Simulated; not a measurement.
# Quasiparticle gap of TiO2 (Anatase)

Aim: the quasiparticle gap of TiO2 (Anatase), starting from PBE.

Program: an electronic-structure code. Level of theory: PBE, then G0W0 on it, plane waves, PAW. Results are calculated unless marked as measured.

**The experiments to reproduce.**

- Gap 3.3 eV: optical gap from absorption; UV-vis absorption; film (pristine sol-gel film on ITO) (“Hydrogen induced interface engineering in Fe2O3–TiO2 heterostructures for efficient charge separation for solar-driven water oxidation in photoelectrochemical cells”, 2021, pmc:8694353).

- Gap 3.17 eV: gap from valence band edge and flat band potential; valence-band XPS and Mott-Schottky plots; film (“Enhancement of Titania Photoanode Performance by Sandwiching Copper between Two Titania Layers”, 2020, pmc:7579609).

- Gap 3.22 eV: optical gap from modified Kubelka-Munk plot, exponent 1/2 (indirect); diffuse reflectance UV-Vis; powder (commercial anatase powder, 20 nm crystallites) (“Olive Leaves as Biotemplates for Enhanced Solar-Light Harvesting by a Titania-Based Solid”, 2020, pmc:7353264).

- Gap 3.18 ± 0.03 eV: direct optical gap from Kubelka-Munk plot; UV-Vis diffuse reflectance; 300 K; powder (“Effect of Ethylene Glycol: Citric Acid Molar Ratio and pH on the Morphology, Vibrational, Optical and Electronic Properties of TiO2 and CuO Powders Synthesized by Pechini Method”, 2022, pmc:9369947).

- Gap 3.98 eV: direct quasiparticle gap around Gamma; experiment quoted from earlier work; bulk crystal (anatase, value from earlier experiment) (quoted in “Giant exciton Mott density in anatase TiO2”, 2020, arxiv:2007.10051).

This is a selection; 13 further reports are not listed.

## Step 1: Set-up

The structure is tetragonal, space group I4_1/amd (No. 141). Conventional cell: a = 3.784 Å, b = 3.784 Å, c = 9.515 Å, α = 90.00°, β = 90.00°, γ = 90.00°. Nearest to Ti lie 6 O at 1.93 to 1.98 Å. O has 3 Ti at 1.93 to 1.98 Å nearest. Farther neighbours and most contacts between anions are not listed.

The cell and positions come from the Crystallography Open Database and are kept as given unless a step says otherwise. The default PAW set here is soft_1. Its files were made with PBE.

## Step 2: Bands along the symmetry lines

Levels along a band path, at the cheap level, show where the edges lie and whether the meshes to come will hold them.

This step: DFT, PBE, plane waves, PAW.

input.yaml

```yaml
crystal:
  lattice:
    - [-1.8921, 1.8921, 4.7573]
    - [1.8921, -1.8921, 4.7573]
    - [1.8921, 1.8921, -4.7573]
  atoms:
    - { symbol: Ti, position: [0.0, 0.0, 0.0] }
    - { symbol: Ti, position: [0.75, 0.25, 0.5] }
    - { symbol: O, position: [0.2081, 0.2081, 0.0] }
    - { symbol: O, position: [0.9581, 0.4581, 0.5] }
    - { symbol: O, position: [0.5419, 0.0419, 0.5] }
    - { symbol: O, position: [0.7919, 0.7919, 0.0] }
kpoints:
  mp_grid: { grid: [8, 8, 8] }
  band_path:
    path:
      - [[0.0, 0.0, 0.0], [0.0, 0.0, 0.5], [0.25, 0.25, 0.25], [0.0, 0.5, 0.0], [0.0, 0.0, 0.0], [0.5, 0.5, -0.5], [0.28954641, 0.71045359, -0.28954641]]
      - [[-0.28954641, 0.28954641, 0.28954641], [0.0, 0.0, 0.0]]
      - [[0.0, 0.0, 0.5], [-0.07909283, 0.07909283, 0.5]]
      - [[0.5, 0.5, -0.07909283], [0.5, 0.5, -0.5]]
    npoints: 10
hamiltonian:
  xc: pbe
  pseudopotentials: { kind: paw, paw: { folder: "./paw" } }
scf:
  occupations: { method: fermi_dirac, width: 0.02 }
  n_extra_bands: 6
output:
  eigenvalues: true
  write_density: true
  write_potential: true
  elf: true
  volumetric_format: npy
```

Run with:

```bash
> dft run input.yaml --threads 3 --pin off --max-ram 92160MiB --backend cuda --events-out ev --progress --plain --runs-dir out --devices 1 --max-vram 13GiB
```

Numbers of over 12 decimals in the logs are rounded to 6 here.

The program printed:

```text
scf.n_extra_bands = 6 over 24 filled bands (N_el = 48.0): the run solves 30 bands
GPUs: using 1 of 1 available (devices: 1).
Engine: dft, x86_64-unknown-linux-gnu
Pseudopotentials: kind: paw
Pseudopotential: Ti, paw, valence charge 12, recommended cutoff 420 eV (normal), <dir>
Pseudopotential: O, paw, valence charge 6, recommended cutoff 420 eV (normal), <dir>
Functional definition: PBE
  parameter kappa = 0.804
  parameter beta = 0.066725
  exchange = pbe_x(kappa = kappa, mu = beta*pi^2/3)
  correlation = pbe_c(beta = beta)
device memory: the entry about to start is reckoned to put 2.8 GiB on a device that reports 67.1 GiB free (of which the cap on the GPU budget leaves the run 13.0 GiB)
GPU FFT provider: cuFFT
GPU libraries: cuBLAS 13.8.2, cuFFT 12.4.0, cuSOLVER 12.3.4
Crystal: 6 atoms, lattice volume = 68.125 Å³
Basis set: ecut = 420 eV, 1315 PW (Γ)
Bands: 30, of which v1, the nominal top of the filled ones, is band 24 counted from 1 (23 counted from 0)
Symmetry: 16 space group operations
Space group: I41/amd (ITA 141), of the structure as read, at distance tolerance 4.1e-5 Å
k-points: 59 of 512
Non-local potential: Ti, projectors of the file, l = 0: 3, l = 1: 2, l = 2: 3, l = 3: 1
Non-local potential: O, projectors of the file, l = 0: 2, l = 1: 2, l = 2: 1
PAW form: soft (Blöchl's): semilocal exchange-correlation on the pseudo side does not see the compensation charge
PAW one-centre angular grid: Ti, 590 points (default); XC on 64 Gauss nodes
PAW one-centre angular grid: O, 110 points (default); XC on 64 Gauss nodes
Initial density: superposition of atomic densities (chi_scale 0.1, normalization cell, long waves kept (reshape's long-wave potential 0.00 eV rms))
Initial wavefunctions: pseudopotential atomic-orbital guess
GPU buffer pool allocated for 64000 grid points (all kernels)
GPU transforms: local potential and band sums: pruned to the plane-wave sphere, on 40×40×40
Functional: x = pbe(κ = 0.804, μ = 0.219515), c = pbe(β = 0.066725)
SCF iter   1: F=—  HF=-7277.933109 eV  |F-HF|=—  |Δ(HF+E_count)|=         —  Δρ=6.36e-2  dr2=2.96e0  ethr=3.10e-3  ⟨swp⟩=6.1  Hψ=6338  notcnv=0
preconditioner: auto → none  [insulator: Δε(μ)=2.386 eV  Ē_g=9.846 eV  σ=0.020 eV  W_gap=1.00  n_scr=14 (ndim 8)  ℏωp=25.4 eV  f_vac=0.000  D(μ)=0.00/eV (n_scr^D=0)  ε∞_Penn≈7.7]
SCF iter   2: F=—  HF=-7277.406155 eV  |F-HF|=—  |Δ(HF+E_count)|=   5.27e-1  Δρ=2.57e-2  dr2=2.33e-1  ethr=3.10e-3  ⟨swp⟩=2.0  Hψ=3382  notcnv=0  defer=118
SCF iter   3: F=—  HF=-7277.472011 eV  |F-HF|=—  |Δ(HF+E_count)|=   6.59e-2  Δρ=8.37e-3  dr2=3.50e-2  ethr=4.86e-4  ⟨swp⟩=2.4  Hψ=2258  notcnv=0  defer=118
SCF iter   4: F=—  HF=-7277.486178 eV  |F-HF|=—  |Δ(HF+E_count)|=   1.42e-2  Δρ=8.51e-4  dr2=2.37e-4  ethr=7.29e-5  ⟨swp⟩=2.1  Hψ=2712  notcnv=0  defer=118
SCF iter   5: F=—  HF=-7277.486056 eV  |F-HF|=—  |Δ(HF+E_count)|=   1.23e-4  Δρ=1.58e-4  dr2=8.88e-6  ethr=4.94e-7  ⟨swp⟩=2.0  Hψ=3078  notcnv=0  defer=118
SCF iter   6: F=—  HF=-7277.486226 eV  |F-HF|=—  |Δ(HF+E_count)|=   1.71e-4  Δρ=2.53e-5  dr2=2.25e-7  ethr=1.85e-8  ⟨swp⟩=2.4  Hψ=2904  notcnv=0  defer=118
SCF iter   7: F=-7277.486226 eV  HF=-7277.486226 eV  |F-HF|=5.96e-9  |Δ(HF+E_count)|=   2.01e-7  Δρ=4.23e-6  dr2=6.19e-9  ethr=2.08e-10  ⟨swp⟩=7.3  Hψ=5205  notcnv=0
SCF 1 converged in 7 iterations: F = -7277.486226 eV  dr2 = 6.19e-9
  greatest PAW one-centre occupation: 0.999 electrons in one spin orbital (limit 2), on the Ti atom at site 1 (counted from 0), in its partial waves of l = 0
device memory: the entry about to start is reckoned to put 3.3 GiB on a device that reports 74.7 GiB free (of which the cap on the GPU budget leaves the run 13.0 GiB)
NSCF: frozen V_eff on 94 k-points, pencils in batches of 32, up to order 132
SCF converged after 7 iterations
Free energy (F): -7277.486226 eV
Harris-Foulkes:  -7277.486226 eV  (|F-HF|=5.96e-9)
Internal energy: -7277.486226 eV  (E = F + TS)
E sigma→0 (E₀):  -7277.486226 eV
Fermi energy:    8.327779 eV
--- Per-component energies (eV) ---
  E_band       = -458.621530
  E_kinetic    = 1233.816726
  E_local      = -3678.992936  (includes V_loc(G=0)·N_el)
  E_nonlocal   = 323.328674
  E_hartree    = 1417.839620
  E_xc         = -520.829039
  E_vxc        = -659.145801  (∫ρ·V_xc dr)
  E_paw        = -2730.456652  (= ΣΔE_a)
  E_vpaw       = -513.310067  (= ΣTr[D̂ρ^β])
  E_aug_tail   = 0.002934  (compensation charges beyond the density's cutoff)
  E_ewald      = -3322.195552
  E_smearing   = -0.000000  (= −TS)
  E_closure    = -0.000000  (closes the sum)
  Σ components = -7277.486226   (vs F -7277.486226, Δ=0.00e0)
--- Band table (eV; the first three rows and the last of 59) ---
  k-point 0: bands = [... 20 lower, 6.5066, 6.5066, 6.7912, 6.7912, 9.3880, 10.1275, 11.2674, 11.2674, ... 2 higher]
  k-point 1: bands = [... 20 lower, 6.1767, 6.1831, 6.5516, 6.9582, 10.0004, 10.2083, 10.7121, 11.0425, ... 2 higher]
  k-point 2: bands = [... 20 lower, 5.4231, 6.3012, 6.6658, 7.0114, 10.2542, 10.4059, 10.7841, 11.0094, ... 2 higher]
  k-point 58: bands = [... 20 lower, 6.0021, 6.0021, 7.1396, 7.1396, 9.7449, 9.7449, 11.0455, 11.0455, ... 2 higher]
```

It took 8 s on 1 × NVIDIA H100 80GB HBM3 (shared by 6 runs) with 3 threads of AMD EPYC 7R13 (Zen 3), shared host; peak memory 0.93 GiB; 3.2 s of CPU time.

In the SCF lines HF is the Harris–Foulkes energy and dr2 the Hartree energy of the density residual, in eV; the loop may stop once dr2 is under the threshold and the program's other checks hold. Hψ counts applications of the Hamiltonian.

Numbers from this step:

```yaml
filled_bands: 24
gap: 2.124 eV
valence_top_at: k = (0.000, 0.000, 0.450)
conduction_bottom_at: Γ
least_direct_gap: 2.463 eV
```

The gap is indirect, with the least direct gap 0.34 eV higher.

Electronic bands along the path, in eV, zero at the top of the highest nominally filled band:

| point | band 21 | band 22 | band 23 | band 24 | band 25 | band 26 | band 27 | band 28 |
| --- | --- | --- | --- | --- | --- | --- | --- | --- |
| Γ | -0.76 | -0.76 | -0.47 | -0.47 | 2.12 | 2.86 | 4.00 | 4.00 |
| halfway | -1.84 | -0.96 | -0.60 | -0.25 | 2.99 | 3.14 | 3.52 | 3.75 |
| X | -2.06 | -2.06 | -0.05 | -0.05 | 3.36 | 3.36 | 3.83 | 3.83 |
| halfway | -1.80 | -1.80 | -0.14 | -0.14 | 3.43 | 3.43 | 3.77 | 3.77 |
| P | -1.59 | -1.59 | -0.25 | -0.25 | 3.59 | 3.59 | 3.62 | 3.62 |
| halfway | -1.89 | -0.96 | -0.59 | -0.36 | 3.16 | 3.29 | 3.69 | 3.72 |
| N | -1.97 | -0.95 | -0.84 | -0.64 | 3.25 | 3.57 | 3.58 | 3.68 |
| halfway | -1.35 | -0.80 | -0.78 | -0.52 | 2.98 | 3.24 | 3.34 | 3.61 |
| Γ | -0.76 | -0.76 | -0.47 | -0.47 | 2.12 | 2.86 | 4.00 | 4.00 |
| halfway | -1.07 | -1.07 | -0.24 | -0.24 | 2.23 | 2.75 | 3.84 | 3.84 |
| M | -1.26 | -1.26 | -0.12 | -0.12 | 2.48 | 2.48 | 3.78 | 3.78 |
| halfway | -1.30 | -0.71 | -0.61 | -0.56 | 2.74 | 3.21 | 3.42 | 3.55 |
| S | -1.19 | -0.94 | -0.91 | -0.82 | 3.23 | 3.49 | 3.59 | 3.63 |
| jump to S0 | -1.19 | -0.94 | -0.91 | -0.82 | 3.23 | 3.49 | 3.59 | 3.63 |
| halfway | -1.49 | -0.92 | -0.82 | -0.56 | 3.13 | 3.32 | 3.34 | 3.64 |
| Γ | -0.76 | -0.76 | -0.47 | -0.47 | 2.12 | 2.86 | 4.00 | 4.00 |
| jump to X | -2.06 | -2.06 | -0.05 | -0.05 | 3.36 | 3.36 | 3.83 | 3.83 |
| halfway | -2.02 | -2.02 | -0.06 | -0.06 | 3.35 | 3.35 | 3.82 | 3.82 |
| R | -1.90 | -1.90 | -0.09 | -0.09 | 3.33 | 3.33 | 3.78 | 3.78 |
| jump to G | -1.90 | -1.90 | -0.09 | -0.09 | 3.33 | 3.33 | 3.78 | 3.78 |
| halfway | -1.09 | -1.09 | -0.53 | -0.53 | 3.06 | 3.06 | 3.55 | 3.55 |
| M | -1.26 | -1.26 | -0.12 | -0.12 | 2.48 | 2.48 | 3.78 | 3.78 |

ELF in the ac plane of the conventional cell at fractional y = 0.000, with atoms of Ti and O within 0.2 Å of it. It is the smooth field of the valence electrons, not physical close to the nuclei.

Ten even steps from '0' (0.01) to '9' (0.80), each cell a mean:
```
88627975894378
65227987895136
44214688762234
99831234311589
58952578742797
79944887873698
99624898872389
65201466530135
10013455442101
00158999997300
00279975898510
00169987998400
00036999985100
00002466531000
00000011100000
32100000000022
87630000001468
99972000014899
58984100026997
79984100026998
88752000013688
43210122210134
87512578741268
79825999982588
```
Columns run along a (3.8 Å), rows up along c (9.5 Å), edges of the conventional cell, whose origin can differ from the input's. Atoms in or near the plane, at fractional coordinates: Ti at (0.00, 0.00), Ti at (0.50, 0.75), O at (0.00, 0.21), O at (0.50, 0.96), O at (0.50, 0.54), O at (0.00, 0.79).

Valence density in the ac plane of the conventional cell at fractional y = 0.000, with atoms of Ti and O within 0.2 Å of it. It is the smooth field of the valence electrons, not physical close to the nuclei.

Ten even steps from '_' (0 e/Å³) to '@' (11 e/Å³), each cell a mean:
```
%%++::__..::++**==..__..--##
::..______::==++--..______..
____________......__________
::..____________________..::
**==..____..--==--..__..::++
++--..__..==%%@@##--____::==
..______..--##%%++::______..
____________..::..__________
____________________________
__________..::::..__________
__________::++**==..________
__________::==++--..________
____________....____________
____________________________
____________________________
____________________________
____________________________
::..____________________..::
**==..__________________::++
++--..__________________::==
....______________________..
____________________________
==--..__________________..--
@@##--____..::::..____..==%%
```
Columns run along a (3.8 Å), rows up along c (9.5 Å), edges of the conventional cell, whose origin can differ from the input's. Atoms in or near the plane, at fractional coordinates: Ti at (0.00, 0.00), Ti at (0.50, 0.75), O at (0.00, 0.21), O at (0.50, 0.96), O at (0.50, 0.54), O at (0.00, 0.79).

[end of part 1 of 2]

[Paths, hosts, dates, memory and timing lines, banners, echoed tables and standing remarks are left out of the program output.]

[Logs are printed without paths, hosts, clocks, repeated set-up lines and the standing remarks that a program may print on its own settings, such as how far it seeks lower states.]

[Runs of the session that timed out or met a known fault of the program may be left out.]

[Cells called generated may have been cut or substituted from an entry of the Crystallography Open Database or the Materials Project.]

[Hosts, paths, dates, database ids (printed as entryN), source tags and the programs' standing remarks are cut or masked in the printed files.]
